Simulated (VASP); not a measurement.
# Cubic SrTiO₃ under hydrostatic compression: gap deformation potential, bulk modulus and pressure coefficient

**Wanted.** A group using strontium titanate as a substrate or an active oxide layer needs to know how far the band gap moves when the crystal is squeezed. Three calculations near zero pressure can supply the coefficients. It must then be settled whether those coefficients still hold at a compression of some six per cent in volume, and whether the gap should be scaled with volume or with pressure.

The crystal is the cubic perovskite. Its symmetry fixes the cell shape and the atomic positions, so scaling the cell is hydrostatic compression. The gap is indirect, from oxygen 2p states near the zone corner R to titanium 3d states at Γ.

## Model

The natural variable is $x=\ln(V/V_0)$. For small $x$ the gap is expanded as

$$E_g(x)\approx E_0+a_g x+\tfrac12 c\,x^2,\qquad a_g=\frac{dE_g}{d\ln V}.$$

The linear estimate drops the term in $c$. With the bulk modulus $B=-dP/dx$, the chain rule gives $dE_g/dP=-a_g/B$.

For larger compression, $B$ is assumed to rise linearly with pressure, with a constant slope

$$B'=\frac{dB}{dP}=\frac{1}{B}\frac{d^2P}{dx^2}.$$

Integrating $-dP/dx=B+B'(P-P_0)$ from the central volume gives Murnaghan's law,

$$P=P_0+\frac{B}{B'}\left[\left(\frac{V_0}{V}\right)^{B'}-1\right].$$

| quantity | symbol | value | unit | origin |
| --- | --- | --- | --- | --- |
| volume of the compressed cell | $V_1$ | 59.990 | Å³ | from the cell |
| indirect gap on the mesh, valence edge at k = (0.43, 0.43, 0.43), conduction edge at Γ | $E_1$ | 1.9040 | eV | computed [1] |
| pressure | $P_1$ | 3.608 | GPa | computed [1] |
| volume of the central cell | $V_0$ | 61.214 | Å³ | from the cell |
| gap between the same points | $E_0$ | 1.8640 | eV | computed [1] |
| pressure | $P_0$ | −0.04466 | GPa | computed [1] |
| volume of the expanded cell | $V_2$ | 62.438 | Å³ | from the cell |
| gap between the same points | $E_2$ | 1.8232 | eV | computed [1] |
| pressure | $P_2$ | −3.138 | GPa | computed [1] |
| volume of the test cell | $V_t$ | 57.541 | Å³ | from the cell |

[1] Computed: VASP 6.6.1, plane waves and PAW, Kohn-Sham DFT, PBE.

## Coefficients near zero pressure

The two outer volumes lie at

$$x_1=\ln\frac{59.990}{61.214}=-0.02020,\qquad x_2=\ln\frac{62.438}{61.214}=0.01980.$$

Central differences then give

$$a_g=\frac{E_2-E_1}{x_2-x_1}=\frac{1.8232-1.9040}{0.04000}=-2.02\ \text{eV},$$

$$B=-\frac{P_2-P_1}{x_2-x_1}=-\frac{-3.138-3.608}{0.04000}=169\ \text{GPa},$$

$$\frac{dE_g}{dP}=-\frac{a_g}{B}=\frac{2.02\ \text{eV}}{169\ \text{GPa}}\times1000\ \frac{\text{meV}}{\text{eV}}=12.0\ \text{meV/GPa}.$$

The gap widens on compression.

The second derivative of the pressure comes from the difference between the slopes on the two sides:

$$\frac{P_2-P_0}{x_2}-\frac{P_1-P_0}{x_1}=\frac{-3.138+0.04466}{0.01980}-\frac{3.608+0.04466}{-0.02020}=24.60\ \text{GPa},$$

$$B'=\frac{2\times24.60}{0.04000\times169}=7.3.$$

This last number is fragile. For equal steps $h$ the formula reduces to $B'=(P_1+P_2-2P_0)/(Bh^2)$, so an error $\delta$ in the central pressure changes $B'$ by $2\delta/(Bh^2)$. With $h$ near 0.02, an error of only 0.1 GPa moves $B'$ by about 3. The same error in one outer pressure changes $B$ by less than two per cent.

## Carrying them to the test volume

$$x_t=\ln\frac{57.541}{61.214}=-0.06188$$

The gap shift, linear in $\ln V$, is

$$\Delta E_{\rm lin}=a_gx_t=(-2.02)(-0.06188)\times1000=125\ \text{meV}.$$

Murnaghan's law gives the pressure:

$$P_t=-0.04466+\frac{169}{7.3}\left(e^{7.3\times0.06188}-1\right)=-0.04466+23.15\times0.5710=13.2\ \text{GPa}.$$

If the gap were instead linear in pressure, its shift would be

$$\Delta E_P=12.0\times(13.2+0.04466)=159\ \text{meV}.$$

| quantity | model | reference value | unit | model less reference |
| --- | --- | --- | --- | --- |
| gap shift, linear in ln V | 125 | 120 (a) | meV | +5.0 (+4.2 %) |
| gap shift, linear in pressure | 159 | 120 (a) | meV | +39.0 (+32 %) |
| pressure at the test volume | 13.2 | 12.0 (a) | GPa | +1.2 (+10.0 %) |

(a) Full calculation, as in [1].

## Where the misses come from

The reference is a self-consistent PBE calculation at the test volume, with the gap taken between the same k points. The comparison therefore tests the extrapolation, and leaves open how well PBE describes a real crystal. It rests on four cells. Other volumes of the same series were computed but are left out here, so the second differences discussed below do not use all the available points.

**Gap against volume.** A slope that weakens on compression would give an overestimate, but so would a value of $a_g$ that is slightly too steep. The three starting gaps cannot separate the two. In size, their mean slopes are 0.0408 / 0.01980 = 2.06 eV on expansion and 0.0400 / 0.02020 = 1.98 eV on compression. The difference, 2.06 − 1.98 = 0.08 eV, is as fragile as $B'$: an error of 0.08 × 0.02 / 2 = 0.0008 eV in the central gap could produce all of it. Continued to the test volume, this trend would lower the linear estimate by roughly six per cent, which is more than the whole miss. Curvature may well supply part of the miss, but how large a part remains open.

**Pressure.** The evidence points to $B'$. The rise in the reference pressure divided by the compression, $(12.0+0.04466)/0.06188$, is a mean modulus about fifteen per cent above $B$. Expanding Murnaghan's law gives

$$P-P_0=B|x|\left(1+\tfrac12B'|x|+\tfrac16B'^2x^2+\dots\right)$$

for compression, and an excess of fifteen per cent then requires $B'$ between 4 and 5. The three-point value is too high even in its first figure. An error near 0.1 GPa in the central pressure would be enough to cause this, whereas blaming $B$ would require an error of several tenths of a GPa in the outer pressures. One possible source is the small jump in computed stress when the plane-wave basis changes with cell size.

**Gap against pressure.** Two errors add here. The excess pressure of 1.2 GPa accounts for about 14 meV of the 39 meV miss. The remaining 25 meV or so would persist with the correct pressure. Most of it arises because the crystal stiffens and each further GPa produces less compression; about 5 meV is the miss already found against volume, whatever its cause. Volume is therefore the better variable, though the table makes its advantage look larger than it is.

## Answer and its doubt

For small hydrostatic loads the PBE coefficients are $a_g=-2.02$ eV, $B=169$ GPa and $dE_g/dP=12.0$ meV/GPa. At the test volume they give the gap shift to about four per cent through $\ln V$, and, together with the three-point $B'$, the pressure to about ten per cent. These coefficients come from three cells, with other computed volumes left out. Three cells settle neither $B'$ nor the curvature of the gap, so the four per cent is the outcome of one test and not an error bound for other volumes. For the whole range up to 12.0 GPa, the reference shift of 120 meV corresponds to a mean coefficient of 10.0 meV/GPa, which is the better figure for a large load.

The absolute gaps should not be used for design. PBE makes them too small, while the k mesh stops short of R and makes them slightly too large for PBE itself. A constant error cancels from $a_g$; one that varies with volume does not.

Two limits concern the material. Compression favours rotation of the oxygen octahedra, so a real crystal may leave the cubic phase before it reaches the test volume. A film strained by its substrate is not under hydrostatic load either: its titanium 3d levels split, and shear deformation potentials are needed as well.

## What would improve it

The first step needs no new calculation: the volumes left out here should be fitted together with the four used, for the gap as well as the pressure. Such a fit relies less on any single point than a second difference over three cells does. Wider steps help too, since doubling them cuts the effect of pressure scatter on $B'$ by a factor of four. For the gap, a hybrid-functional or quasiparticle calculation at exactly R and Γ, at two volumes, would test the PBE slope. The matching measurement is the indirect absorption edge under hydrostatic pressure, kept within the cubic phase.

## What the result says of SrTiO₃

The gap separates states on oxygen from states on titanium. Bringing the ions closer raises the electrostatic energy of an electron on titanium relative to one on oxygen, which widens the gap. The full calculation shows this relative shift in the average potential at the atomic cores, and it is more than twice as large as the change in the gap, so other effects cancel more than half of it. The electrostatic part grows steeper on compression, yet the mean slope of the gap between the central cell and the test cell is no steeper than $a_g$. The opposing part must therefore grow steeper too, though the cells used here do not fix by how much. The pressure miss carries no such message: it reflects a poorly determined second difference, not an unusual stiffening of the crystal.

Measured cost of this study's runs, whether or not they are used above (VASP, PBE, SrTiO3, 5 atoms, k-mesh 7×7×7, cutoff 520 eV), all on 4 MPI ranks of Intel Xeon 6975P-C (Granite Rapids), shared host:

| run | runs | wall time |
| --- | --- | --- |
| cell relaxation | 2 | 5.8 to 12 s each |
| SCF | 7 | 5.2 to 6.8 s each |

[Starting structures of one or more of these runs were taken from the Crystallography Open Database.]
